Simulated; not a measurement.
# ZnSe (Stilleite, F-43m): energy less the reference against strain, fitted and tested on a withheld row

System: ZnSe (Stilleite, F-43m), 1 Zn and 1 Se in the cell. From the study “ZnSe (Stilleite, F-43m): modes against biaxial strain in the (111) plane”.

Method: DFT LDA, scalar-relativistic, plane waves, PAW; PAW set soft_1. Settings shared by all rows: cutoff 420 eV. The PAW files were made for PBE; the program adapts parts of them to the functional of the run, but their partial waves stay those of PBE, an approximation that was not tested in this session. Only the zone centre was solved, so an instability at another wavevector cannot show here.

Stress is positive in compression; energies are extrapolated to zero smearing, and E0 is that at rest; the axis is the normal of the plane; the edges not held and the atoms are relaxed in each cell.

The table, with one value held back:

```
strain (%)  energy less the reference (meV/atom)
        -4                                 32.79
        -3                                 18.19
        -2                                  7.96
        -1                                  1.96
         0                                  0.00
         1                                  1.90
         2                                  7.46
         3                                     ?
         4                                 28.70
```

Choose a law, fit it, and give the withheld energy less the reference (strain = 3 %).

**Law.** Counted from rest, the energy starts with the square of the strain, and a cubic term holds the first anharmonic part. In symbols, E = c2 x² + c3 x³, x in %, with energy less the reference in meV/atom.

**Fit.** Least squares on 7 rows gives c2 = 1.9223 and c3 = -0.032021.

```csv
strain (%),computed,fit,computed − fit
-4,32.79,32.806,-0.016
-3,18.19,18.165,0.025
-2,7.96,7.945,0.015
-1,1.96,1.954,0.006
1,1.90,1.890,0.010
2,7.46,7.433,0.027
4,28.70,28.707,-0.007
```

The cubic term is negative, so stretching costs less than compression of the same size.

**Prediction.** At strain = 3 % the law predicts 16.436 meV/atom. The computed value is 16.47 meV/atom, 0.034 above the prediction. The row lies between fitted rows, so this is an interpolation. The miss is 2 times the rms residual of the fit, 0.017.

Wall times in the study that this comes from, which may hold more runs than are used here (LDA, ZnSe, 2 atoms, cutoff 420 eV), all on 4 threads of Arm Neoverse V2, shared host:

| run | k-mesh | runs | wall time |
| --- | --- | --- | --- |
| cell relaxation | 8×8×8 | 1 | 3.3 s |
| cell relaxation | 12×12×12 | 9 | 3.2 to 20 s each |
| DFPT phonons | 12×12×12 | 9 | 46 to 64 s each |

[Logs are printed without paths, hosts, clocks, repeated set-up lines and the standing remarks that a program may print on its own settings, such as how far it seeks lower states.]

[Hosts, paths, dates, database ids (printed as entryN), source tags and the programs' standing remarks are cut or masked in the printed files.]
